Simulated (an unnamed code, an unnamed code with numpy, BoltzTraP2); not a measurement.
# Carriers in InP, part 2 of 2

Wanted: the gap, valleys, effective masses and constant-relaxation-time transport of InP.

unnamed code; DFT LDA, scalar-relativistic, plane waves, PAW; PAW set soft_1.

So far, gap on the ground-state mesh (eV): step 2 (a first look on a coarse mesh) 0.476; step 3 (k-mesh 10×10×10, smearing width 0.02 eV) 0.480; step 5 (k-mesh 10×10×10, smearing width 0.01 eV, other band count) 0.480.

The database entry behind the starting cell differs from later determinations by our own check (0.1 to 0.3 % short, probably kX units), so it need not match the best structure at ambient conditions.

**6. Boltzmann transport at constant relaxation time**

The bands are interpolated by star functions and summed on a fine mesh. With rigid bands and one relaxation time τ, the Seebeck coefficient is free of τ and the conductivities scale with it.

This step: DFT LDA, scalar-relativistic, plane waves, PAW; PAW set soft_1 (unnamed code with numpy post-processing).

This step gave:

```
hole density-of-states mass at 300 K     : 1.34 m_e, all valleys
electron density-of-states mass at 300 K : 0.0545 m_e, all valleys; rough where light
gap used                                 : 0.48 eV
```

Rigid bands, constant relaxation time; rows that the mesh does not resolve are left out; x, y and z agree. Transport, by row:

```csv
T (K),"doping (cm^-3, + holes)",mu - E_VBM (eV),S x (uV/K),sigma/tau x (1/(Ω m s)),kappa_e/tau x (W/(m K s)),S² sigma/tau x (W/(m K² s)),"R_H, B along z (cm³/C)",Lorenz number (1e-8 V²/K²),conductivity mass (m_e),minority/majority carriers,mean S with tau ~ 1/DOS (uV/K)
300,-1.00e21,1.579,-34.2,1.02e20,7.61e14,1.20e11,-0.00491,2.48,0.275,1.20e-28,2.8
300,-3.00e20,1.387,-50.9,3.45e19,2.63e14,8.93e10,-0.0175,2.54,0.245,6.60e-25,14.9
300,-1.00e20,1.189,-17.6,1.42e19,1.08e14,4.38e9,-0.0592,2.54,0.199,4.10e-21,8.9
300,-3.00e19,0.9161,-23.1,7.02e18,5.11e13,3.76e9,-0.207,2.43,0.12,5.30e-16,-6.5
300,1.00e17,0.1542,750.6,6.14e15,3.41e10,3.46e9,75.8,1.85,0.459,1.10e-5,677.7
300,1.00e18,0.0945,552.5,6.15e16,3.34e11,1.88e10,7.57,1.81,0.458,1.10e-7,496.9
300,3.00e18,0.0656,458.1,1.85e17,1.00e12,3.88e10,2.52,1.81,0.458,1.20e-8,403.4
300,1.00e19,0.0331,355.3,6.19e17,3.36e12,7.81e10,0.747,1.81,0.455,9.90e-10,302.9
300,3.00e19,7.00e-4,263,1.88e18,1.02e13,1.30e11,0.242,1.8,0.45,9.40e-11,216.9
300,1.00e20,-0.0437,165.3,6.43e18,3.56e13,1.76e11,0.0684,1.85,0.439,5.10e-12,133
300,3.00e20,-0.1078,88,1.91e19,1.21e14,1.48e11,0.0212,2.11,0.443,1.40e-13,61.9
300,1.00e21,-0.2431,43,5.76e19,4.09e14,1.06e11,0.00571,2.37,0.489,2.30e-16,24.5
600,-3.00e20,1.365,-89,3.42e19,5.85e14,2.71e11,-0.0176,2.85,0.247,1.40e-12,45.1
600,-1.00e20,1.169,-48.8,1.42e19,2.61e14,3.40e10,-0.0598,3.05,0.198,1.80e-10,23.7
600,-3.00e19,0.9036,-48,6.83e18,9.76e13,1.57e10,-0.211,2.38,0.124,1.00e-7,-5.4
600,-1.00e19,0.7184,-79.7,3.15e18,4.14e13,2.00e10,-0.641,2.19,0.0894,1.10e-5,-22.4
600,-1.00e18,0.4973,-217.7,4.16e17,5.15e12,1.97e10,-6.34,2.06,0.0682,0.0079,-170.5
600,-1.00e17,0.3898,-301.1,7.39e16,4.24e12,6.70e9,-34.8,9.57,-,0.39,-318.6
600,1.00e17,0.3406,-114.4,3.82e16,7.27e12,5.00e8,-49.7,31.7,-,0.39,-393.2
600,1.00e18,0.2468,546.4,6.75e16,4.65e12,2.02e10,2.88,11.5,0.422,0.011,-419.5
600,3.00e18,0.1902,527.3,1.88e17,3.38e12,5.24e10,2.05,2.99,0.449,0.0012,-29.1
600,1.00e19,0.127,433.2,6.23e17,6.94e12,1.17e11,0.658,1.86,0.452,1.10e-4,314.3
600,3.00e19,0.0675,340.1,1.87e18,1.99e13,2.16e11,0.219,1.77,0.453,1.10e-5,288.2
600,1.00e20,-0.0044,239.2,6.21e18,6.76e13,3.56e11,0.0644,1.81,0.453,8.40e-7,197.5
600,3.00e20,-0.0879,153.7,1.83e19,2.15e14,4.33e11,0.0206,1.96,0.461,5.60e-8,115.4
600,1.00e21,-0.2338,82.8,5.69e19,7.53e14,3.90e11,0.0056,2.2,0.495,1.00e-9,50.6
900,-1.00e20,1.13,-88.7,1.42e19,4.60e14,1.12e11,-0.0613,3.6,0.198,1.10e-6,28.8
900,-3.00e19,0.8797,-79,6.52e18,1.53e14,4.07e10,-0.219,2.62,0.13,9.00e-5,-11
900,-1.00e19,0.6918,-118,2.92e18,5.93e13,4.06e10,-0.659,2.26,0.0969,0.003,-49.5
900,-3.00e18,0.5482,-177.8,1.10e18,3.02e13,3.48e10,-2.02,3.04,-,0.061,-127.8
900,-1.00e18,0.4735,-191.3,5.71e17,3.51e13,2.09e10,-3.88,6.83,-,0.34,-185.6
900,-1.00e17,0.4328,-154,4.02e17,4.55e13,9.54e9,-5.08,12.6,-,0.9,-222.1
900,1.00e17,0.4238,-137,3.75e17,4.83e13,7.04e9,-5.26,14.3,-,0.9,-230.1
900,1.00e18,0.3866,-21.5,3.01e17,5.96e13,1.39e8,-5.16,22,-,0.36,-265.7
900,3.00e18,0.3289,249.4,3.01e17,6.16e13,1.87e10,-1.98,22.7,-,0.085,-312.5
900,1.00e19,0.241,432.3,6.42e17,3.74e13,1.20e11,0.346,6.47,0.443,0.0091,-282.3
900,3.00e19,0.1542,384.3,1.82e18,3.88e13,2.68e11,0.195,2.37,0.466,0.001,37.6
900,1.00e20,0.0531,288.2,5.99e18,1.01e14,4.98e11,0.0609,1.88,0.471,8.30e-5,205.5
900,3.00e20,-0.0537,200.2,1.77e19,3.05e14,7.08e11,0.0198,1.91,0.478,6.90e-6,151.8
900,1.00e21,-0.217,117.8,5.58e19,1.05e15,7.74e11,0.00544,2.1,0.505,2.50e-7,76.6
```

Mean of the diagonal. Seebeck coefficient against p-type doping:

```csv
p-type doping (cm^-3),300 K (μV/K),600 K (μV/K),900 K (μV/K)
1.0e17,751,-114,-137
1.0e18,552,546,-21.5
3.0e18,458,527,249
1.0e19,355,433,432
3.0e19,263,340,384
1.0e20,165,239,288
3.0e20,88,154,200
1.0e21,43,82.8,118
```

Density of states against energy, zero at the valence-band maximum; read off at these points:

```csv
energy (eV),density of states (states/eV/cell)
-1.4,1.59
-1.2,1.54
-1.0,1.51
-0.8,0.922
-0.6,0.635
-0.4,0.453
-0.2,0.283
0.0,0.017
0.2,0
0.4,0
0.6,0.00100
0.8,0.007
1.0,0.008
1.2,0.019
1.4,0.111
1.6,0.276
1.8,0.565
```

The hot, lightly doped rows show conduction by both carriers. Its onset is set by the gap, which a semilocal level does not get right.

Settings: bands on 20×20×20 points, 1607 star functions (5 a point), sums on 120×120×120; no shift of the gap.

The thermal density-of-states mass of electrons, 0.054 mₑ, differs from 0.039 mₑ from the curvature and the valley count: the sum on the mesh is rough for so light a band.

**7. BoltzTraP2**

A public code on the same bands checks the own sums.

This step: DFT LDA, scalar-relativistic, plane waves, PAW; PAW set soft_1; rigid bands, constant relaxation time (BoltzTraP2 26.3.1).

Launch:

```bash
btp2 -vv -n 4 interpolate -m 5 -e -0.1 -E 0.1 boltztrap.boltztrap
btp2 -vv -n 4 integrate interpolation.bt2 200:900:200
```

Numbers of over 12 decimals in the logs are rounded to 6 here.

Output:

```text
[... loader messages cut ...]
INFO    │ successfully loaded a VASP calculation
INFO    │ Fermi energy: 0.257752
INFO    │ Number of independent second-order linear response tensors: 1
INFO    │ Nvalence (before BANDANA) = 18.0
INFO    │ BANDANA output
INFO    │ 6 0.033035 0.248928 True
INFO    │ 7 0.122046 0.248928 True
INFO    │ 8 0.139642 0.248928 True
INFO    │ 9 0.266567 0.402511 True
INFO    │ 10 0.326702 0.434018 True
INFO    │ Nvalence (after BANDANA chops off low and high lying bands) = 6.0
INFO    │ there are 256 irreducible k points in the input
INFO    │ 1280 irreducible k points have been requested
INFO    │ 48 unique rotations
INFO    │ 61440 total k points in the sphere
INFO    │ 1522 irreducible k points have been generated
INFO    │ the interpolation took 8.84 s
INFO    │ about to save the results to <dir>
INFO    │ saving the results took 0.777 s
INFO    │ successfully loaded a BT2 calculation
INFO    │ Fermi energy: 0.257752
INFO    │ sucessfully loaded interpolation.bt2
INFO    │ rebuilding the bands took 0.86 s
INFO    │ computing the DOS took 0.603 s
INFO    │ smoothing the DOS took 0.00138 s
INFO    │ Temperatures: [200. 400. 600. 800.]
INFO    │ Fermi level from DFT: 0.257752
INFO    │ Refined Fermi level: 0.257718
INFO    │ Intrinsic chemical potential for each T: [0.25771757 0.25771757 0.26234581 0.26388863]
INFO    │ Chemical potentials: [0.05635264 0.05666925 0.05698586 ... 0.41032433 0.41064094 0.41095756]
INFO    │ computing the FD moments took 1.06 s
INFO    │ trace output file: interpolation.trace
INFO    │ conductivity/seebeck output file: interpolation.condtens
INFO    │ Hall coefficient output file: interpolation.halltens
INFO    │ JSON output file: interpolation.btj
```

Elapsed: 62 s, on 4 threads of Arm Neoverse N1, shared host; peak memory 0.48 GiB; 11 s of CPU time.

Resolved: 1.6 or more steps of the interpolation mesh to the thermal or Fermi wavevector, and some 400 points in the thermal shell; interpolated between the rows of .condtens and .halltens to the stated doping; x, y and z agree. Transport, by row, the first 40 of 48 rows:

```csv
T (K),"doping (cm^-3, + holes)",mu - E_VBM (eV),S x (uV/K),sigma/tau x (1/(Ω m s)),kappa_e/tau x (W/(m K s)),"R_H xyz, B along z (cm³/C)",resolved by the mesh
200,-1.00e21,1.581,-12,8.88e19,5.56e14,-0.00595,no
200,-3.00e20,1.391,-34.6,3.66e19,1.68e14,-0.0158,no
200,-1.00e20,1.195,-37.9,1.44e19,6.87e13,-0.0614,no
200,-3.00e19,0.9124,22,6.80e18,4.06e13,-0.223,no
200,-1.00e19,0.7314,-33.8,5.34e18,8.56e12,-0.39,no
200,-1.00e18,0.5506,-116.8,8.32e17,8.34e11,-3.51,no
200,1.00e18,0.0509,514.2,5.45e16,2.28e11,5.69,no
200,1.00e19,0.0086,319.6,5.61e17,2.28e12,0.567,no
200,3.00e19,-0.0155,230.2,1.78e18,6.81e12,0.19,no
200,1.00e20,-0.0516,132,6.60e18,2.45e13,0.0636,no
200,3.00e20,-0.1113,56.8,1.97e19,8.73e13,0.0254,no
200,1.00e21,-0.2449,33.3,5.84e19,2.79e14,0.00558,no
400,-1.00e21,1.574,-44.3,9.97e19,1.05e15,-0.00503,yes
400,-3.00e20,1.381,-64.2,3.48e19,3.56e14,-0.0173,no
400,-1.00e20,1.186,-31.1,1.42e19,1.50e14,-0.0593,no
400,-3.00e19,0.9116,-19.7,7.25e18,6.53e13,-0.203,no
400,-1.00e19,0.7262,-38.7,3.66e18,2.44e13,-0.571,no
400,-1.00e18,0.5275,-164.8,5.14e17,2.80e12,-5.48,no
400,1.00e18,0.142,588.2,6.23e16,4.30e11,6.46,yes
400,1.00e19,0.0611,390.3,6.26e17,4.21e12,0.649,yes
400,3.00e19,0.0198,296.1,1.90e18,1.28e13,0.218,yes
400,1.00e20,-0.0334,194.2,6.45e18,4.55e13,0.0673,yes
400,3.00e20,-0.1032,110.8,1.89e19,1.55e14,0.0218,no
400,1.00e21,-0.2408,57.9,5.78e19,5.24e14,0.00575,yes
600,-1.00e21,1.563,-67.6,1.00e20,1.48e15,-0.00492,yes
600,-3.00e20,1.365,-89.6,3.42e19,5.84e14,-0.0176,yes
600,-1.00e20,1.169,-50.1,1.42e19,2.60e14,-0.0598,no
600,-3.00e19,0.9034,-46.7,6.95e18,9.49e13,-0.208,no
600,-1.00e19,0.7166,-73.4,3.23e18,3.98e13,-0.63,no
600,-1.00e18,0.498,-215.6,4.34e17,4.96e12,-6.08,no
600,1.00e18,0.2465,548.7,6.76e16,4.59e12,2.87,yes
600,1.00e19,0.1268,433.6,6.26e17,6.86e12,0.64,yes
600,3.00e19,0.0672,340.2,1.88e18,1.97e13,0.215,yes
600,1.00e20,-0.0046,238.7,6.26e18,6.75e13,0.0645,yes
600,3.00e20,-0.088,152.9,1.84e19,2.17e14,0.0207,yes
600,1.00e21,-0.2339,83.1,5.70e19,7.49e14,0.00561,yes
800,-1.00e21,1.548,-88.2,9.82e19,1.90e15,-0.00492,yes
800,-3.00e20,1.343,-111.7,3.39e19,8.26e14,-0.0178,yes
800,-1.00e20,1.145,-75.4,1.42e19,3.93e14,-0.0607,yes
800,-3.00e19,0.8892,-68,6.66e18,1.31e14,-0.215,no
```

Where its mesh resolves the carriers it lies within 3 µV/K of the own sums, in the mean over directions.

**8. Transport again, with the gap or the interpolation changed, star functions 1607, stars per point 5**

A gap that is too small overstates the minority carriers when hot, so the conduction bands are shifted up rigidly.

This step: DFT LDA, scalar-relativistic, plane waves, PAW; PAW set soft_1 (unnamed code with numpy post-processing).

This step gave:

- gap used: 1.42 eV

Mean of the diagonal. The Seebeck coefficient by n-type doping:

```csv
n-type doping (cm^-3),300 K (μV/K),600 K (μV/K),900 K (μV/K)
1.0e17,-,-409,-470
1.0e18,-,-220,-277
3.0e18,-,-,-193
1.0e19,-,-79.7,-119
3.0e19,-23.1,-48,-79
1.0e20,-17.6,-48.8,-88.7
3.0e20,-50.9,-89,-
1.0e21,-34.2,-,-
```

Mean of the diagonal. Table of Seebeck coefficient by p-type doping:

```csv
p-type doping (cm^-3),300 K (μV/K),600 K (μV/K),900 K (μV/K)
1.0e17,751,831,875
1.0e18,552,632,683
3.0e18,458,538,588
1.0e19,355,434,484
3.0e19,263,340,390
1.0e20,165,239,289
3.0e20,88,154,200
1.0e21,43,82.8,118
```

Settings: bands on 20×20×20 points, 1607 star functions (5 a point), sums on 120×120×120; conduction bands shifted by 0.94 eV, to a gap of 1.42 eV (a typed value near the measured gaps).

For p-type 1e18 cm⁻³ at 900 K the Seebeck coefficient goes from -22 to 683 µV/K.

**9. Transport again, with the gap or the interpolation changed, star functions 683, stars per point 2**

Another number of star functions tests whether the interpolation has settled.

Numbers from this step:

- hole density-of-states mass at 300 K: 1.36 m_e, all valleys
- electron density-of-states mass at 300 K: 0.0568 m_e, all valleys; rough where light
- gap used: 0.48 eV

The hot, lightly doped rows show conduction by both carriers. Its onset is set by the gap, which a semilocal level does not get right.

Settings: bands on 20×20×20 points, 683 star functions (2 a point), sums on 90×90×90; no shift of the gap.

For p-type 1e18 cm⁻³ at 900 K the Seebeck coefficient goes from -22 to -21 µV/K.

**10. Results**

| Quantity | Value |
| --- | --- |
| gap | 0.480 eV, direct |
| valence-band maximum | Γ |
| conduction-band minimum | Γ |
| electron masses (mₑ) | 0.0386, 0.0386, 0.0386 |
| hole masses along [100], from the top branch down (mₑ) | 0.42, 0.42, 0.0384 |
| hole masses along [111], from the top branch down (mₑ) | 0.948, 0.948, 0.0349 |
| Seebeck coefficient at 300 K, p-type 1e19 cm⁻³ (x, y, z) | 355, 355, 355 µV/K |

In words: InP has a direct gap of 0.48 eV at this level, from Γ to Γ, with conductivity masses of 0.039 mₑ (from the curvature) for electrons and 0.46 mₑ (thermal average) for holes. The conduction valley is nearly isotropic. It turns non-parabolic quickly (2.1 per eV), so the mass rises with filling. The valence top is 3-fold degenerate, so holes have several branches whose masses depend on direction. Spin–orbit coupling, left out here, would split a branch off, which lowers the hole density of states and the p-type Seebeck coefficient. At 1e20 cm⁻³ and 300 K the power factor over τ is larger for holes, by a factor of 40; equal relaxation times are assumed, which favours heavy bands. At low doping and high temperature, carriers excited across this gap cut the Seebeck coefficient and raise the Lorenz number. BoltzTraP2 and the finer own interpolation differ by 0 µV/K in the median over 7 shared points, 2 at most. In a two-band k·p picture mₑ/m* = 1 + E_P/E_g, which gives a Kane energy of 12 eV: the mass scales with the gap, so a level that opens the gap makes the electrons heavier. Between 1e17 and 1e18 cm⁻³ the Seebeck coefficient of holes falls by 198 µV/K, the (k/e) ln 10 = 198 µV/K a decade of a non-degenerate gas. The Lorenz number goes from 1.85 there (1.86 for one parabolic band at constant τ) to 2.37 at 1e21 cm⁻³, near the degenerate limit of 2.44, in 1e-8 V²/K². Semilocal functionals usually give gaps that are too small, and light masses that are too light along with them. Spin–orbit coupling is left out, which can shift and split bands of the heavier elements. The cell is held at the given size, where this functional leaves a pressure of -1.2 GPa; gaps, masses and elastic constants belong to that cell. The PAW files were made for PBE, whichever functional acts on the valence electrons.

[Launcher and loader lines and one remark on files are left out of these logs.]

[Logs are printed without paths, hosts, clocks, repeated set-up lines and the standing remarks that a program may print on its own settings, such as how far it seeks lower states.]

[Hosts, paths, dates, database ids (printed as entryN), source tags and the programs' standing remarks are cut or masked in the printed files.]
